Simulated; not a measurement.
# Ca2Si (Fm-3m): phonon inputs changed, part 3 of 3

Which inputs matter for the phonons of Ca2Si (Fm-3m), and which break the run?

DFT LDA, scalar-relativistic, plane waves, PAW.

So far, highest frequency on the path or at a solved wavevector (cm⁻¹): step 3 (the dispersion) 286; step 6 (test: first element's mass doubled) 267.

### 7. Test: a typed displacement of 0.03 Å

The change under test: a typed displacement of 0.03 Å. A short step drowns in force noise and a long one picks up anharmonic terms. Against the base run the input also has finite displacements, to which this key belongs, in place of linear response, in a 2×2×2 supercell and no typed dielectric and Born tensors.

Input file input.yaml:

```yaml
crystal:
  lattice:
    - [0.0, 3.5012253204, 3.5012253204]
    - [3.5012253204, 0.0, 3.5012253204]
    - [3.5012253204, 3.5012253204, 0.0]
  atoms:
    - { symbol: Ca, position: [0.75, 0.75, 0.75] }
    - { symbol: Ca, position: [0.25, 0.25, 0.25] }
    - { symbol: Si, position: [0.0, 0.0, 0.0] }
kpoints:
  mp_grid: { grid: [8, 8, 8] }
hamiltonian:
  xc: lda
scf:
  occupations: { method: fixed }
output:
  eigenvalues: true
phonons:
  method: fd
  supercell: [2, 2, 2]
  temperatures: { t_max: 1000, t_step: 50 }
  qpath:
    path:
      - [[0.0, 0.0, 0.0], [0.5, 0.0, 0.5], [0.625, 0.25, 0.625]]
      - [[0.375, 0.375, 0.75], [0.0, 0.0, 0.0], [0.5, 0.5, 0.5], [0.5, 0.25, 0.75], [0.5, 0.0, 0.5]]
    npoints: 10
  amplitude: 0.03
```

Started as:

```bash
> dft run input.yaml --threads 4 --pin off --max-ram 7168MiB --backend cpu --events-out ev --progress --plain --runs-dir out
```

Numbers of over 12 decimals in the logs are rounded to 6 here.

What it wrote:

```text
[...]
Crystal: 24 atoms, lattice volume = 686.721 Å³
Basis set: ecut = 420 eV, 13443 PW (Γ)
Bands: 120, of which v1, the nominal top of the filled ones, is band 96 counted from 1 (95 counted from 0)
Symmetry: 384 space group operations
k-points: 8 of 64
[...]
SCF iter   1: F=—  HF=-33242.635953 eV  |F-HF|=—  |Δ(HF+E_count)|=         —  Δρ=1.84e-7  dr2=6.02e-11  ethr=5.21e-12  ⟨swp⟩=3.0  Hψ=2386  notcnv=0
[...]
SCF iter   2: F=-33242.635953 eV  HF=-33242.635953 eV  |F-HF|=1.46e-11  |Δ(HF+E_count)|=    0.00e0  Δρ=1.00e-7  dr2=1.88e-11  ethr=1.00e-12  ⟨swp⟩=3.0  Hψ=1906  notcnv=0
SCF 1 converged in 2 iterations: F = -33242.635953 eV  dr2 = 1.88e-11
[...]
Crystal: 3 atoms, lattice volume = 85.840 Å³
Basis set: ecut = 420 eV, 1687 PW (Γ), exchange–correlation on 72×72×72 points (8 copies of the dense FFT grid, shifted against one another)
Bands: 16, of which v1, the nominal top of the filled ones, is band 12 counted from 1 (11 counted from 0)
Symmetry: 48 space group operations
k-points: 59 of 512 (irreducible under 8 space group operations, time reversal used)
[...]
SCF iter   3: F=-4155.329494 eV  HF=-4155.329494 eV  |F-HF|=1.00e-11  |Δ(HF+E_count)|=  2.00e-11  Δρ=1.60e-7  dr2=1.93e-11  ethr=1.00e-12  ⟨swp⟩=1.2  Hψ=2201  notcnv=0
SCF 2 converged in 3 iterations: F = -4155.329494 eV  dr2 = 1.93e-11
[...]
Bands: 13, of which v1, the nominal top of the filled ones, is band 12 counted from 1 (11 counted from 0)
k-points: 110
[...]
Eigensolver: Dense (110 Hₖ)
SCF iter   1: F=—  HF=-4155.327438 eV  |F-HF|=—  |Δ(HF+E_count)|=         —  Δρ=4.94e-5  dr2=2.72e-6  ethr=1.00e-1
[...]
SCF iter   3: F=-4155.327438 eV  HF=-4155.327438 eV  |F-HF|=1.48e-8  |Δ(HF+E_count)|=   1.43e-8  Δρ=1.13e-5  dr2=6.55e-8  ethr=1.37e-9
SCF 1 converged in 3 iterations: F = -4155.327438 eV  dr2 = 6.55e-8
[...]
Symmetry: 8 space group operations
k-points: 13 of 64 (time reversal used)
[...]
SCF iter   1: F=—  HF=-33242.635111 eV  |F-HF|=—  |Δ(HF+E_count)|=         —  Δρ=3.37e-4  dr2=4.08e-3  ethr=1.08e-6  ⟨swp⟩=2.8  Hψ=4354  notcnv=0  defer=272
eigensolver tolerance schedule calibrated: the retry pair's looser diagonalisation under-reported the residual by θ = 0.49 (0.14/decade); ethr = c·dr2/N_el runs at the constant in force after the calibration composes with the one it found (an armed cap, an earlier calibration), c = 5.0e-2
[...]
SCF iter   2: F=—  HF=-33242.634384 eV  |F-HF|=—  |Δ(HF+E_count)|=   7.27e-4  Δρ=1.76e-4  dr2=8.14e-4  ethr=1.05e-6  ⟨swp⟩=2.0  Hψ=1683  notcnv=0  defer=245
[...]
SCF iter   8: F=-33242.633790 eV  HF=-33242.633790 eV  |F-HF|=0.00e0  |Δ(HF+E_count)|=  6.55e-11  Δρ=5.66e-8  dr2=3.22e-11  ethr=1.00e-12  ⟨swp⟩=4.7  Hψ=4567  notcnv=0
SCF 2 converged in 8 iterations: F = -33242.633790 eV  dr2 = 3.22e-11
Symmetry: 2 space group operations
k-points: 24 of 64 (time reversal used)
[...]
SCF iter   8: F=-33242.634158 eV  HF=-33242.634158 eV  |F-HF|=7.28e-12  |Δ(HF+E_count)|=  8.73e-11  Δρ=6.20e-8  dr2=3.82e-11  ethr=1.00e-12  ⟨swp⟩=4.3  Hψ=8381  notcnv=0
SCF 3 converged in 8 iterations: F = -33242.634158 eV  dr2 = 3.82e-11
[...]
the harmonic batch is solved at displacements of 0.015 Å and a dr2 threshold of 1.0e-9 eV too, to whose constants those of the typed 0.03 Å and 1.0e-9 eV are held (scf.occupations.method, Limitations)
SCF iter   1: F=—  HF=-33242.635953 eV  |F-HF|=—  |Δ(HF+E_count)|=         —  Δρ=1.84e-7  dr2=6.02e-11  ethr=5.21e-12  ⟨swp⟩=3.0  Hψ=2386  notcnv=0
SCF iter   2: F=-33242.635953 eV  HF=-33242.635953 eV  |F-HF|=1.46e-11  |Δ(HF+E_count)|=    0.00e0  Δρ=1.00e-7  dr2=1.88e-11  ethr=1.00e-12  ⟨swp⟩=3.0  Hψ=1906  notcnv=0
SCF 4 converged in 2 iterations: F = -33242.635953 eV  dr2 = 1.88e-11
[...]
SCF iter   8: F=-33242.635412 eV  HF=-33242.635412 eV  |F-HF|=2.18e-11  |Δ(HF+E_count)|=  2.18e-11  Δρ=4.79e-8  dr2=2.91e-11  ethr=1.00e-12  ⟨swp⟩=5.2  Hψ=4611  notcnv=0
SCF 5 converged in 8 iterations: F = -33242.635412 eV  dr2 = 2.91e-11
[...]
SCF iter   8: F=-33242.635504 eV  HF=-33242.635504 eV  |F-HF|=7.28e-12  |Δ(HF+E_count)|=    0.00e0  Δρ=3.11e-8  dr2=1.07e-11  ethr=1.00e-12  ⟨swp⟩=5.0  Hψ=8500  notcnv=0
SCF 6 converged in 8 iterations: F = -33242.635504 eV  dr2 = 1.07e-11
the harmonic batch's force constants are those of the typed 0.03 Å and are borne out by those of 0.015 Å (scf.occupations.method, Limitations); of what is allowed (1 % of a squared frequency or a pattern's product, and what the solves leave) the two part by 0.05
SCF converged after 2 iterations
Free energy (F): -33242.635953 eV
[...]
Internal energy: -33242.635953 eV  (E = F + TS)
E sigma→0 (E₀):  -33242.635953 eV
Fermi energy:    5.471336 eV
[...]
--- Band table (eV; the first three rows and the last of 8) ---
  k-point 0: bands = [... 92 lower, 5.4713, 5.4713, 5.4713, 5.4713, 5.8723, 5.8723, 5.8723, 7.0695, ... 20 higher]
  k-point 1: bands = [... 92 lower, 5.3525, 5.4485, 5.4485, 5.4485, 6.1161, 6.1161, 6.1161, 7.2298, ... 20 higher]
  k-point 2: bands = [... 92 lower, 5.3975, 5.3975, 5.3975, 5.3975, 6.6140, 6.6140, 6.6140, 6.6140, ... 20 higher]
  k-point 7: bands = [... 92 lower, 5.3152, 5.3152, 5.3152, 5.3152, 6.6368, 6.6368, 6.6368, 6.6368, ... 20 higher]
--- Phonons: 2 displaced members + reference (amplitude 0.03 Å, Σ member SCF iterations 16) ---
  symmetry images taken by strict's conditions (phonons.symmetry_images: auto; settled by a core's charge or kinetic-energy density on sites where symmetry forbids the force that would show it, while other sites can bear one)
  ASR residual: 2.195e-3 → 0.000e0 eV/Å²; symmetrization residual: 2.590e-4 eV/Å²
  largest component of a force at the reference: 3.4e-17 eV/Å
  ASR residual per site (eV/Å²): 1.01e-3 1.01e-3 2.20e-3
  Γ frequencies (cm⁻¹): 0.00 0.00 0.00 195.33 195.33 195.33 228.42 228.42 228.42
[...]
ε∞ (high-frequency dielectric tensor):
       13.739458     0.000000     0.000000
        0.000000    13.739458    -0.000000
        0.000000    -0.000000    13.739458
[...]
Born effective charges Z* (e; rows j = field, columns β = displacement):
    site 0:
         1.92976    0.00000   -0.00000
        -0.00000    1.92976    0.00000
        -0.00000    0.00000    1.92976
    site 1:
         1.92976    0.00000   -0.00000
        -0.00000    1.92976    0.00000
         0.00000   -0.00000    1.92976
    site 2:
        -3.85951   -0.00000    0.00000
         0.00000   -3.85951   -0.00000
        -0.00000   -0.00000   -3.85951
  Z* charge neutrality: 1.035e-3 e pre-enforcement
[...]
optical modes at Γ without the LO–TO term, one row a degenerate level:
      ω (cm⁻¹)  modes    IR ((D/Å)²/amu)
        195.33      3             0.0000
        228.42      3            49.5712
  optical modes at Γ + LO–TO along q̂ = [1.0000, 0.0000, 0.0000]:
      ω (cm⁻¹)  modes    IR ((D/Å)²/amu)
        195.33      3             0.0000
        228.42      2            33.0475
        286.46      1            16.5237
  optical modes at Γ + LO–TO along q̂ = [0.0000, 1.0000, 0.0000]:
      ω (cm⁻¹)  modes    IR ((D/Å)²/amu)
        195.33      3             0.0000
        228.42      2            33.0475
        286.46      1            16.5237
  optical modes at Γ + LO–TO along q̂ = [0.0000, 0.0000, 1.0000]:
      ω (cm⁻¹)  modes    IR ((D/Å)²/amu)
        195.33      3             0.0000
        228.42      2            33.0475
        286.46      1            16.5237
[...]
```

Elapsed: 2.5 min, on 4 threads of Arm Neoverse V2, shared host; peak memory 2.5 GiB.

Numbers from this step:

```yaml
atoms_in_the_supercell: 24
sum_rule_residual_before_enforcement: 0.002195 eV/Å²
highest_frequency_on_the_path_or_at_a_solved_wavevector: 286.5 cm⁻¹
mean_frequency: 175.9 cm⁻¹
debye_temperature_second_moment: 342 K
logarithmic_mean_frequency: 165.9 cm⁻¹
highest_optical_mode_at_the_zone_centre_no_lo_to_term: 228.4 cm⁻¹
lowest_optical_zone_centre_mode: 195.3 cm⁻¹
top_of_the_zone_centre_spectrum_with_the_field: 286.5 cm⁻¹
zero_point_energy_per_atom: 32.71 meV
heat_capacity_at_300_k: 23.40 J/(mol atoms K)
vibrational_entropy_at_300_k: 31.44 J/(mol atoms K)
```

Without the LO-TO term. Patterns of degenerate modes are one choice out of their space. Modes at Γ, with each element's share of the kinetic energy:

```csv
mode,frequency (cm⁻¹),symmetry,Ca %,Si %
1,0.0,acoustic,74,26
2,0.0,acoustic,74,26
3,0.0,acoustic,74,26
4,195.3,T2g,100,0
5,195.3,T2g,100,0
6,195.3,T2g,100,0
7,228.4,T1u,26,74
8,228.4,T1u,26,74
9,228.4,T1u,26,74
```

With finite displacements and a typed displacement of 0.03 Å in place of linear response, the modes at Γ move by less than 0.1 cm⁻¹.

### 8. What came out

- highest optical mode at the zone centre (no LO-TO term), base: 228 cm⁻¹
- lowest optical zone-centre mode, base: 195 cm⁻¹
- highest optical mode at the zone centre (no LO-TO term), response accuracy low: 228 cm⁻¹
- lowest optical zone-centre mode, response accuracy low: 195 cm⁻¹
- highest optical mode at the zone centre (no LO-TO term), first element's mass doubled: 213 cm⁻¹
- lowest optical zone-centre mode, first element's mass doubled: 138 cm⁻¹
- highest optical mode at the zone centre (no LO-TO term), a typed displacement of 0.03 Å: 228 cm⁻¹
- lowest optical zone-centre mode, a typed displacement of 0.03 Å: 195 cm⁻¹

In words: Of the tests that ran, the largest move (57.2 cm⁻¹) comes with first element's mass doubled. With Raman on, field off the run was refused at the start: Raman tensors without the field response. With response accuracy low the modes on the same q mesh, paired by rank, move by less than 0.1 cm⁻¹. With first element's mass doubled the modes on the same q mesh, paired by rank, move by up to 57.2 cm⁻¹. With finite displacements and a typed displacement of 0.03 Å in place of linear response, the modes at Γ move by less than 0.1 cm⁻¹. With the field response the log warns that the k mesh is coarse for the force constants too, so the frequencies may not be converged. The program warns that the interpolation holds no quadrupole term, so branches close to Γ can be off in this crystal. These are harmonic frequencies at zero temperature: anharmonic shifts, linewidths and thermal expansion are left out.

[Logs are printed without paths, hosts, clocks, repeated set-up lines and the standing remarks that a program may print on its own settings, such as how far it seeks lower states.]

[Hosts, paths, dates, database ids (printed as entryN), source tags and the programs' standing remarks are cut or masked in the printed files.]
